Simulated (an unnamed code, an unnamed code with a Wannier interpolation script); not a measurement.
# G0W0 band structure of Sr2H6Ru (Fm-3m), part 2 of 2

G0W0 gives levels on a mesh alone; what do the bands of Sr2H6Ru (Fm-3m) look like between the points?

unnamed code; LDA, Wannier functions and G0W0, plane waves, PAW. Known limits of the many-body steps: not at the basis limit; no spin polarisation; d states lean on the start; no spin-orbit coupling.

So far. Step 3 (Wannier functions (H:1s Ru:4d) on 8×8×8): Near the gap the model misses directly solved bands by 2.2 meV r.m.s. and by 27 meV at most in the window tested. This tests the starting bands, not the corrections carried with them. Step 4 (G0W0 at every point of the mesh: 4×4×4 mesh, 457 empty …): The gap on the mesh goes from 2.10 eV to 3.42 eV, a correction of +1.32 eV.

### Step 5. Interpolating the corrections

A script adds the corrections, carried to the Wannier functions and back, to the LDA levels, along the path and on a 13×13×13 mesh.

```
G0W0 gap over the zone     : 3.420 eV
valence top at             : Γ
conduction bottom at       : X
starting gap over the zone : 2.097 eV
least direct G0W0 gap      : 3.461 eV
G0W0 gap on the mesh       : 3.420 eV
valence width, start       : 5.979 eV
valence width, G0W0        : 6.550 eV
gap by a rigid shift       : 3.420 eV
```

Levels solved directly plus the interpolated quasiparticle correction. Limits: finite bands, cutoff and mesh; no spin polarisation; d states lean on the start; no spin-orbit coupling. The quasiparticle bands at the labelled points (eV, zero at the valence-band top of each set):

```tsv
point	band 18	band 19	band 20	band 21	band 22
Γ	-2.80	0.00	0.00	0.00	5.18
halfway	-2.47	-0.30	-0.02	-0.02	4.47
X	-2.12	-0.67	-0.04	-0.04	3.42
halfway	-2.08	-0.55	-0.05	-0.05	3.50
U	-2.00	-0.37	-0.09	-0.07	3.69
jump to K	-2.00	-0.37	-0.09	-0.07	3.69
halfway	-2.26	-0.22	-0.06	-0.04	4.84
Γ	-2.80	0.00	0.00	0.00	5.18
halfway	-2.43	-0.17	-0.04	-0.04	5.16
L	-2.06	-0.34	-0.08	-0.08	5.24
halfway	-2.02	-0.24	-0.16	-0.06	4.15
W	-2.11	-0.22	-0.22	-0.03	3.77
halfway	-2.11	-0.46	-0.09	-0.04	3.57
X	-2.12	-0.67	-0.04	-0.04	3.42
```

The same for LDA:

```tsv
point	band 18	band 19	band 20	band 21	band 22
Γ	-2.09	0.00	0.00	0.00	3.72
X	-1.35	-0.62	-0.06	-0.06	2.10
U	-1.25	-0.31	-0.08	-0.08	2.40
K	-1.25	-0.31	-0.08	-0.08	2.40
Γ	-2.09	0.00	0.00	0.00	3.72
L	-1.34	-0.32	-0.08	-0.08	3.78
W	-1.41	-0.18	-0.18	-0.05	2.48
X	-1.35	-0.62	-0.06	-0.06	2.10
```

Corrections by starting level (eV, on the run's own energy scale, so only their differences matter):

```tsv
start	correction
-5.98	−0.98
-4.58	−0.98
-3.99	−0.84
-3.78	−0.82
-3.63	−0.78
-2.63	−1.08
-2.09	−1.12
-1.74	−1.13
-1.35	−1.12
-1.34	−1.14
-0.18	−0.45
-0.08	−0.40
-0.06	−0.39
-0.02	−0.41
0.00	−0.41
2.10	+0.92
2.65	+0.91
3.78	+1.01
```

### Step 6. LDA+SOC bands, for comparison

Spin-orbit coupling can split or shift the edges; a non-collinear run measures by how much.

This step: DFT, LDA with spin-orbit coupling, plane waves, PAW.

Input file input.yaml:

```yaml
crystal:
  lattice:
    - [0.0, 3.8, 3.8]
    - [3.8, 0.0, 3.8]
    - [3.8, 3.8, 0.0]
  atoms:
    - { symbol: Sr, position: [0.25, 0.25, 0.25] }
    - { symbol: Sr, position: [0.75, 0.75, 0.75] }
    - { symbol: H, position: [0.777, 0.223, 0.223] }
    - { symbol: H, position: [0.223, 0.777, 0.223] }
    - { symbol: H, position: [0.223, 0.777, 0.777] }
    - { symbol: H, position: [0.777, 0.223, 0.777] }
    - { symbol: H, position: [0.223, 0.223, 0.777] }
    - { symbol: H, position: [0.777, 0.777, 0.223] }
    - { symbol: Ru, position: [0.0, 0.0, 0.0] }
kpoints:
  mp_grid: { grid: [4, 4, 4] }
  band_path:
    path:
      - [[0.0, 0.0, 0.0], [0.5, 0.0, 0.5], [0.625, 0.25, 0.625]]
      - [[0.375, 0.375, 0.75], [0.0, 0.0, 0.0], [0.5, 0.5, 0.5], [0.5, 0.25, 0.75], [0.5, 0.0, 0.5]]
    npoints: 10
hamiltonian:
  xc: lda
scf:
  occupations: { method: fermi_dirac, width: 0.02 }
  n_extra_bands: 14
magnetization:
  noncollinear: true
  spin_orbit: true
output:
  eigenvalues: true
```

Launch:

```console
$ dft run input.yaml --threads 16 --pin off --max-ram 27648MiB --backend cpu --events-out ev --progress --plain --runs-dir out
```

Numbers of over 12 decimals in the logs are rounded to 6 here.

Log:

```text
[...]
non-collinear run that drives no moment, with spin-orbit: no starting moment large enough to seed its density (crystal.atoms[].spin), no starting occupations that ask for one, no magnetisation constraint and no magnetic field, so the semilocal B_xc is pinned to zero
Crystal: 9 atoms, lattice volume = 109.744 Å³
Basis set: ecut = 420 eV, 2109 PW (Γ)
Bands: 56, of which v1, the nominal top of the filled ones, is band 42 counted from 1 (41 counted from 0)
Symmetry: 48 space group operations + 48 with time reversal
[...]
k-points: 8 of 64
Projection manifold: j_resolved (fully-relativistic pseudo-atomic orbitals)
[...]
SCF iter   1: F=—  HF=-12756.665432 eV  |F-HF|=—  |Δ(HF+E_count)|=         —  Δρ=1.59e-1  dr2=4.21e1  dr2_m=0.00e0 (ungated)  ethr=3.10e-3  |M|=0.00e0 ∫|m|=0.00e0 μB  |m|>n=0.0e0 m-floor=0.0e0 τ_xc=0.0e0  β_m=0.30  ⟨swp⟩=10.1  Hψ=1296  notcnv=0  defer=4
[...]
SCF iter  10: F=-12749.189442 eV  HF=-12749.189442 eV  |F-HF|=2.41e-8  |Δ(HF+E_count)|=   3.04e-6  Δρ=5.14e-6  dr2=2.92e-8  dr2_m=0.00e0 (ungated)  ethr=2.38e-10  |M|=0.00e0 ∫|m|=0.00e0 μB  |m|>n=0.0e0 m-floor=0.0e0 τ_xc=0.0e0  ⟨swp⟩=13.4  Hψ=1273  notcnv=0
SCF 1 converged in 10 iterations: F = -12749.189442 eV  dr2 = 2.92e-8
[...]
SCF converged after 10 iterations
Magnetization: |M| = 0.0000 μB,  M = (+0.0000, +0.0000, +0.0000) μB
Absolute magnetization: 0.0000 μB (∫|m|)
  site 0: m = (+0.0000, +0.0000, +0.0000) μB, |m| = 0.0000 μB  (R = 1.11 Å)
  site 1: m = (+0.0000, +0.0000, +0.0000) μB, |m| = 0.0000 μB  (R = 1.11 Å)
  site 2: m = (+0.0000, +0.0000, +0.0000) μB, |m| = 0.0000 μB  (R = 0.70 Å)
  site 3: m = (+0.0000, +0.0000, +0.0000) μB, |m| = 0.0000 μB  (R = 0.70 Å)
  site 4: m = (+0.0000, +0.0000, +0.0000) μB, |m| = 0.0000 μB  (R = 0.70 Å)
  site 5: m = (+0.0000, +0.0000, +0.0000) μB, |m| = 0.0000 μB  (R = 0.70 Å)
  site 6: m = (+0.0000, +0.0000, +0.0000) μB, |m| = 0.0000 μB  (R = 0.70 Å)
  site 7: m = (+0.0000, +0.0000, +0.0000) μB, |m| = 0.0000 μB  (R = 0.70 Å)
  site 8: m = (+0.0000, +0.0000, +0.0000) μB, |m| = 0.0000 μB  (R = 0.70 Å)
Free energy (F): -12749.189442 eV
[...]
Internal energy: -12749.189442 eV  (E = F + TS)
E sigma→0 (E₀):  -12749.189442 eV
Fermi energy:    7.458645 eV
[...]
--- Band table (eV; the first three rows and the last of 8) ---
  k-point 0: bands = [... 38 lower, 6.3280, 6.3280, 6.4443, 6.4443, 10.0897, 10.0897, 10.0897, 10.0897, ... 10 higher]
  k-point 1: bands = [... 38 lower, 6.2919, 6.2919, 6.3924, 6.3924, 10.0624, 10.0624, 10.0694, 10.0694, ... 10 higher]
  k-point 2: bands = [... 38 lower, 6.2405, 6.2405, 6.3448, 6.3448, 10.1456, 10.1456, 10.1534, 10.1534, ... 10 higher]
  k-point 7: bands = [... 38 lower, 6.1845, 6.1845, 6.3630, 6.3630, 8.8502, 8.8502, 10.2977, 10.2977, ... 10 higher]
```

The job ended after 7.6 s (16 threads of Arm Neoverse V1, shared host; peak memory 1.5 GiB).

Numbers from this step:

```yaml
filled_bands: 42
gap: 2.028 eV
valence_top_at: Γ
conduction_bottom_at: X
least_direct_gap: 2.101 eV
```

The gap stands −0.07 eV against LDA.

### Step 7. Summary of results

| Item | Value |
| --- | --- |
| LDA gap | 2.10 eV |
| G0W0 gap over the zone | 3.42 eV, indirect |
| least direct G0W0 gap, in the model | 3.46 eV |
| with the spin-orbit change | 3.35 eV |
| GW settings | 4×4×4 mesh, 457 empty bands, screening to 150 eV |
| known limits | not at the basis limit; no spin polarisation; d states lean on the start; no spin-orbit coupling |

What this shows: The Wannier model follows the LDA bands to 2 meV r.m.s. near the gap. The G0W0 gap over the zone is 3.42 eV, indirect, from Γ to X; on the mesh alone it is 3.42 eV, nearly the same. The valence width in the model goes from 5.98 eV to 6.55 eV. LDA+SOC gives a gap of 2.03 eV on the same path, a spin-orbit change of −0.07 eV that would bring the G0W0 gap to 3.35 eV. Bands and cutoff are finite, so the gap is not at the basis limit. The miss can reach some tenths of an eV and take either sign; the mesh is an error of its own. Above the frozen window of the model the interpolated levels need not meet the computed ones, even at points of the mesh. The runs have no spin polarisation. For a closed low-spin shell that is the natural state; where a d or f shell is open it is a constraint, and the gap is then not the crystal's own. With d states at the gap, one-shot GW leans hard on its start.

[Paths, hosts, dates, memory and timing lines, banners, echoed tables and standing remarks are left out of the program output.]

[Logs are printed without paths, hosts, clocks, repeated set-up lines and the standing remarks that a program may print on its own settings, such as how far it seeks lower states.]

[Runs of the session that timed out or met a known fault of the program may be left out.]

[Hosts, paths, dates, database ids (printed as entryN), source tags and the programs' standing remarks are cut or masked in the printed files.]
